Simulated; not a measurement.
# ZnS with a Zn vacancy: spectral function in the small cell's zone, part 2 of 4

Wanted: the spectral function A(k,E) of ZnS with a Zn vacancy along the parent's path.

DFT, PBE, plane-wave PAW, default files, scalar-relativistic.

So far. Step 2 (The host crystal): At this level the gap is 2.25 eV on the path.

## (3) Relaxing the atoms

System of this step: Zn7S8. The cell holds 15 atoms: 7 Zn and 8 S. Cell: a = 7.307 Å, b = 7.307 Å, c = 7.622 Å, α = 105.1°, β = 105.1°, γ = 117.1°. It derives from ZnS. How the cell was made: vacancy; removed: Zn. Nearest the centre at fractional (0.833, 0.833, 0.667): S8 at 2.31 Å, S11 at 2.31 Å, S9 at 2.31 Å, S15 at 2.40 Å, Zn7 at 3.81 Å, Zn5 at 3.81 Å, Zn6 at 3.81 Å, Zn2 at 3.82 Å.

Atoms near a foreign or missing neighbour move off the ideal sites, so they are relaxed first.

Contents of input.yaml:

```yaml
crystal:
  lattice:
    - [-3.811, 0.0, 6.234]
    - [-3.811, 0.0, -6.234]
    - [3.811, -6.6008456276, 0.0]
  atoms:
    - { symbol: Zn, position: [0.4166666666, 0.9166666667, 0.3333333334] }
    - { symbol: Zn, position: [0.4166666666, 0.9166666667, 0.8333333334] }
    - { symbol: Zn, position: [0.9166666667, 0.4166666667, 0.3333333334] }
    - { symbol: Zn, position: [0.9166666667, 0.4166666667, 0.8333333334] }
    - { symbol: Zn, position: [0.3333333334, 0.3333333334, 0.1666666667] }
    - { symbol: Zn, position: [0.3333333334, 0.3333333334, 0.6666666666] }
    - { symbol: Zn, position: [0.8333333334, 0.8333333334, 0.1666666667] }
    - { symbol: S, position: [0.6091666666, 0.7241666666, 0.3333333334], spin: 0.3 }
    - { symbol: S, position: [0.6091666666, 0.7241666666, 0.8333333334], spin: 0.3 }
    - { symbol: S, position: [0.1091666667, 0.2241666666, 0.3333333334] }
    - { symbol: S, position: [0.1091666667, 0.2241666666, 0.8333333334], spin: 0.3 }
    - { symbol: S, position: [0.5258333334, 0.1408333334, 0.1666666667] }
    - { symbol: S, position: [0.5258333334, 0.1408333334, 0.6666666666] }
    - { symbol: S, position: [0.0258333334, 0.6408333334, 0.1666666667] }
    - { symbol: S, position: [0.0258333334, 0.6408333334, 0.6666666666], spin: 0.3 }
magnetization:
  spin_polarized: true
kpoints:
  mp_grid: { grid: [4, 4, 4] }
scf:
  occupations: { method: fermi_dirac, width: 0.02 }
  n_extra_bands: 13
hamiltonian:
  xc: pbe
  pseudopotentials: { kind: paw }
output:
  forces: true
relax:
  f_tol: 0.04
  max_steps: 40
```

Launch:

```
$ dft run input.yaml --threads 4 --pin off --max-ram 12288MiB --backend cpu --events-out ev --progress --plain --runs-dir out
```

Numbers of over 12 decimals in the logs are rounded to 6 here.

Output:

```text
Warning: the band count 79 (scf.n_extra_bands) hosts the net moment |M| = 1.2000 μB (N_el = 132) but caps the reachable moment at 2·n_bands − N_el = 26.0000 μB, below the 82 bands that the automatic rule leaves for it — a moment growing past the seed, or the majority channel's smearing tail, pins there with fewer empty majority states than that count leaves; raise or omit scf.n_extra_bands unless the cap is intended
[...]
Crystal: 15 atoms, lattice volume = 313.643 Å³
Basis set: ecut = 420 eV, 6127 PW (Γ), exchange–correlation on 100×100×108 points (8 copies of the dense FFT grid, shifted against one another)
Bands: 79, of which v1, the nominal top of the filled ones, is band 66 counted from 1 (65 counted from 0)
Symmetry: 2 space group operations
[...]
k-points: 24 of 64 (time reversal used)
[...]
Starting moments: Σ|m| = 1.2 μB on 4 of 15 sites
[...]
iter 1 solved again at ethr=2.31e-3 eV; its pass at ethr=3.10e-3 eV (dr2=3.05e0 eV) is discarded
SCF iter   1: F=—  HF=-30459.317136 eV  |F-HF|=—  |Δ(HF+E_count)|=         —  Δρ=1.92e-2 (↑1.92e-2 ↓1.92e-2)  dr2=3.06e0  dr2_m=2.35e-2  M=1.066 μB ∫|m|=1.105 μB  β_m=0.30  ethr=2.31e-3  ⟨swp⟩=1.2  Hψ=19791  notcnv=0
[...]
spin=Collinear: Kerker preconditioning applied to the charge; magnetization (m = ρ↑ − ρ↓) channel mixes plain (no charge-response kernel on spin).
SCF iter   2: F=—  HF=-30458.891013 eV  |F-HF|=—  |Δ(HF+E_count)|=   4.26e-1  Δρ=1.21e-2 (↑1.21e-2 ↓1.20e-2)  dr2=1.36e0  dr2_m=1.46e-2  M=1.132 μB ∫|m|=1.169 μB  β_m=0.30  ethr=2.31e-3  ⟨swp⟩=2.0  Hψ=4153  notcnv=0
[...]
SCF iter  14: F=—  HF=-30458.665962 eV  |F-HF|=—  |Δ(HF+E_count)|=   1.93e-5  Δρ=5.92e-4 (↑4.54e-4 ↓5.92e-4)  dr2=9.01e-3  dr2_m=4.28e-5  M=1.502 μB ∫|m|=1.568 μB  β_m=0.30  ethr=6.25e-7  ⟨swp⟩=1.3  Hψ=3631  notcnv=0  defer=248
[...]
spin-set hold released at iteration 14 (site moments contracting): the magnetisation degrees of freedom join the quasi-Newton model from the next iteration; the mixer history was flushed
SCF iter  15: F=—  HF=-30458.664998 eV  |F-HF|=—  |Δ(HF+E_count)|=   9.64e-4  Δρ=3.27e-4 (↑3.07e-4 ↓3.27e-4)  dr2=4.13e-3  dr2_m=9.52e-6  M=1.492 μB ∫|m|=1.560 μB  β_m=0.53  ethr=6.25e-7  ⟨swp⟩=2.5  Hψ=6379  notcnv=0  defer=248
[...]
SCF iter  21: F=-30458.664319 eV  HF=-30458.664321 eV  |F-HF|=2.14e-6  |Δ(HF+E_count)|=   1.66e-6  Δρ=1.42e-5 (↑1.36e-5 ↓1.42e-5)  dr2=1.30e-6  dr2_m=1.33e-7  M=1.415 μB ∫|m|=1.484 μB  ethr=1.61e-9  ⟨swp⟩=3.1  Hψ=10128  notcnv=0
SCF 1 converged in 21 iterations: F = -30458.664319 eV  dr2 = 1.30e-6
[...]
relax step   1: F+E_penalty+E_count = -30458.66431925 eV  Δ(F+E_penalty+E_count) = +0.000e0 eV  max|allowed force component| = 5.985e-1 eV/Å  Δτ_max = 0.0000 Å  (21 SCF iters, dr2 threshold 4.00e-5 eV, accepted)
[...]
Starting moments: Σ|m| = 1.2 μB on 4 of 15 sites; this step starts from the density that it was given
[...]
SCF iter   8: F=-30458.729135 eV  HF=-30458.729136 eV  |F-HF|=1.31e-6  |Δ(HF+E_count)|=   1.34e-7  Δρ=1.07e-5 (↑1.00e-5 ↓1.07e-5)  dr2=1.11e-6  dr2_m=3.47e-8  M=1.230 μB ∫|m|=1.291 μB  ethr=3.67e-9  ⟨swp⟩=1.6  Hψ=10577  notcnv=0
SCF 2 converged in 8 iterations: F = -30458.729135 eV  dr2 = 1.11e-6
relax step   2: F+E_penalty+E_count = -30458.72913492 eV  Δ(F+E_penalty+E_count) = -6.482e-2 eV  max|allowed force component| = 3.965e-1 eV/Å  Δτ_max = 0.0358 Å  (8 SCF iters, dr2 threshold 2.24e-5 eV, accepted)
SCF iter   1: F=—  HF=-30458.784533 eV  |F-HF|=—  |Δ(HF+E_count)|=         —  Δρ=1.70e-3 (↑1.70e-3 ↓1.68e-3)  dr2=1.81e-2  dr2_m=1.03e-3  M=1.123 μB ∫|m|=1.193 μB  β_m=0.30  ethr=1.34e-4  ⟨swp⟩=5.5  Hψ=9895  notcnv=0  defer=242
[...]
SCF iter  10: F=-30458.782044 eV  HF=-30458.782044 eV  |F-HF|=7.14e-8  |Δ(HF+E_count)|=   4.31e-7  Δρ=2.94e-6 (↑2.85e-6 ↓2.94e-6)  dr2=2.61e-7  dr2_m=2.95e-9  M=0.999 μB ∫|m|=1.051 μB  ethr=1.15e-9  ⟨swp⟩=1.8  Hψ=10903  notcnv=0
SCF 3 converged in 10 iterations: F = -30458.782044 eV  dr2 = 2.61e-7
[...]
relax step   3: F+E_penalty+E_count = -30458.78204376 eV  Δ(F+E_penalty+E_count) = -5.291e-2 eV  max|allowed force component| = 3.899e-2 eV/Å  Δτ_max = 0.0554 Å  (10 SCF iters, dr2 threshold 9.83e-6 eV, accepted)
[...]
SCF iter   6: F=-30458.782044 eV  HF=-30458.782044 eV  |F-HF|=5.82e-11  |Δ(HF+E_count)|=  8.00e-10  Δρ=2.46e-7 (↑1.86e-7 ↓2.46e-7)  dr2=2.22e-10  dr2_m=8.68e-11  M=0.999 μB ∫|m|=1.051 μB  ethr=1.61e-12  ⟨swp⟩=1.0  Hψ=10591  notcnv=0
SCF 4 converged in 6 iterations: F = -30458.782044 eV  dr2 = 2.22e-10
relax step   4: F+E_penalty+E_count = -30458.78204389 eV  Δ(F+E_penalty+E_count) = -1.283e-7 eV  max|allowed force component| = 3.901e-2 eV/Å  Δτ_max = 0.0000 Å  (6 SCF iters, accepted)
SCF converged after 6 iterations
Magnetization: 0.9992 μB (66.4996 up, 65.5004 down)
Absolute magnetization: 1.0527 μB (∫|ρ↑−ρ↓|, with the PAW one-centre terms)
[...]
Per-site moments (μB) at R_I (Å): [(0.00411753, 0.951289), (0.00899159, 0.955152), (0.00276478, 0.952671), (0.00899159, 0.955152), (0.00942442, 0.956326), (0.00882743, 0.957189), (0.00942442, 0.956326), (0.143800, 0.951289), (0.159613, 0.957189), (0.011513, 0.971260), (0.159613, 0.957189), (0.0067092, 0.969649), (0.013806, 0.971194), (0.0067092, 0.969649), (0.109389, 0.952671)]
Free energy (F): -30458.782044 eV
[...]
Internal energy: -30458.773223 eV  (E = F + TS)
E sigma→0 (E₀):  -30458.777633 eV
Entropy (-TS):   -0.008821 eV (-0.588 meV/atom)
Fermi energy:    4.785391 eV
[...]
--- Forces (eV/Å), atoms counted from 1 ---
  atom   1  Zn    -0.00000000     0.00230780    -0.03900544
  atom   2  Zn     0.01138496    -0.00218109     0.01057086
  atom   3  Zn    -0.00000000    -0.00547586     0.02249788
  atom   4  Zn    -0.01138496    -0.00218109     0.01057086
  atom   5  Zn     0.01138068     0.00947704     0.00908237
  atom   6  Zn    -0.00000000     0.00369049     0.01230810
  atom   7  Zn    -0.01138068     0.00947704     0.00908237
  atom   8  S      0.00000000    -0.00118600     0.01362080
  atom   9  S     -0.01129288    -0.01373011    -0.00353680
  atom  10  S      0.00000000     0.00081814    -0.01497698
  atom  11  S      0.01129288    -0.01373011    -0.00353680
  atom  12  S      0.00477635    -0.01032524    -0.00427783
  atom  13  S      0.00000000     0.01228399    -0.01359505
  atom  14  S     -0.00477635    -0.01032524    -0.00427783
  atom  15  S     -0.00000000     0.02108108    -0.00452812
  max |Σ_I F_I| component: 1.63e-6 eV/Å
--- Relaxed structure (4 steps of the walk, 4 accepted, 0 SCFs on fresh bases) ---
  F+E_penalty+E_count = -30458.78204389 eV   max|allowed force component| = 3.901e-2 eV/Å
  atoms:
    - { symbol: Zn, position: [0.423127, 0.909723, 0.332850] }
    - { symbol: Zn, position: [0.415659, 0.905941, 0.830810] }
    - { symbol: Zn, position: [0.921332, 0.420754, 0.342086] }
    - { symbol: Zn, position: [0.924868, 0.415150, 0.830810] }
    - { symbol: Zn, position: [0.335830, 0.334924, 0.163306] }
    - { symbol: Zn, position: [0.336826, 0.333067, 0.669893] }
    - { symbol: Zn, position: [0.828382, 0.827476, 0.163306] }
    - { symbol: S, position: [0.610131, 0.726822, 0.336953] }
    - { symbol: S, position: [0.608187, 0.726055, 0.830136] }
    - { symbol: S, position: [0.106481, 0.226355, 0.332836] }
    - { symbol: S, position: [0.104082, 0.221949, 0.830136] }
    - { symbol: S, position: [0.523726, 0.143702, 0.166445] }
    - { symbol: S, position: [0.524289, 0.142869, 0.667159] }
    - { symbol: S, position: [0.022743, 0.642719, 0.166445] }
    - { symbol: S, position: [0.021003, 0.649160, 0.670163] }
```

The job ended after 66 s (4 threads of Intel Xeon 6975P-C (Granite Rapids), shared host; peak memory 1.5 GiB).

Relaxation path:

```csv
step,energy less that of the first step (eV),largest force component (eV/Å)
1,0.0000,0.5985
2,-0.0648,0.3965
3,-0.1177,0.0390
4,-0.1177,0.0390
```

Forces are held to the 2 operations that the run works with; a distortion that breaks them can't arise in this run.

The atoms that moved most (Å):

```csv
atom,dx,dy,dz,length
S15,0.000,-0.023,-0.082,0.085
Zn1,0.000,0.003,0.084,0.084
Zn2,0.035,0.017,0.061,0.072
Zn4,-0.035,0.017,0.061,0.072
Zn3,0.000,-0.058,0.004,0.058
Zn7,0.028,0.022,0.006,0.036
Zn5,-0.028,0.022,0.006,0.036
S9,-0.016,0.021,-0.018,0.032
```

Numbers from this step:

| Item | Value |
| --- | --- |
| free energy | -30458.7820 eV |
| energy at zero smearing | -30458.7776 eV |
| smearing term TS | 0.008821 eV |
| Fermi energy | 4.785 eV |
| magnetization | 0.9992 μB |
| absolute magnetization | 1.053 μB |
| symmetry operations | 2 |

The relaxation ends 7.8 meV an atom lower, with a largest force component of 0.039 eV/Å.

[end of part 2 of 4]

[Logs are printed without paths, hosts, clocks, repeated set-up lines and the standing remarks that a program may print on its own settings, such as how far it seeks lower states.]

[Hosts, paths, dates, database ids (printed as entryN), source tags and the programs' standing remarks are cut or masked in the printed files.]

[Maps of the electrostatic potential energy from the program leave out the sawtooth potential of an applied field or a dipole correction, so their vacuum need not be flat; work functions include it.]
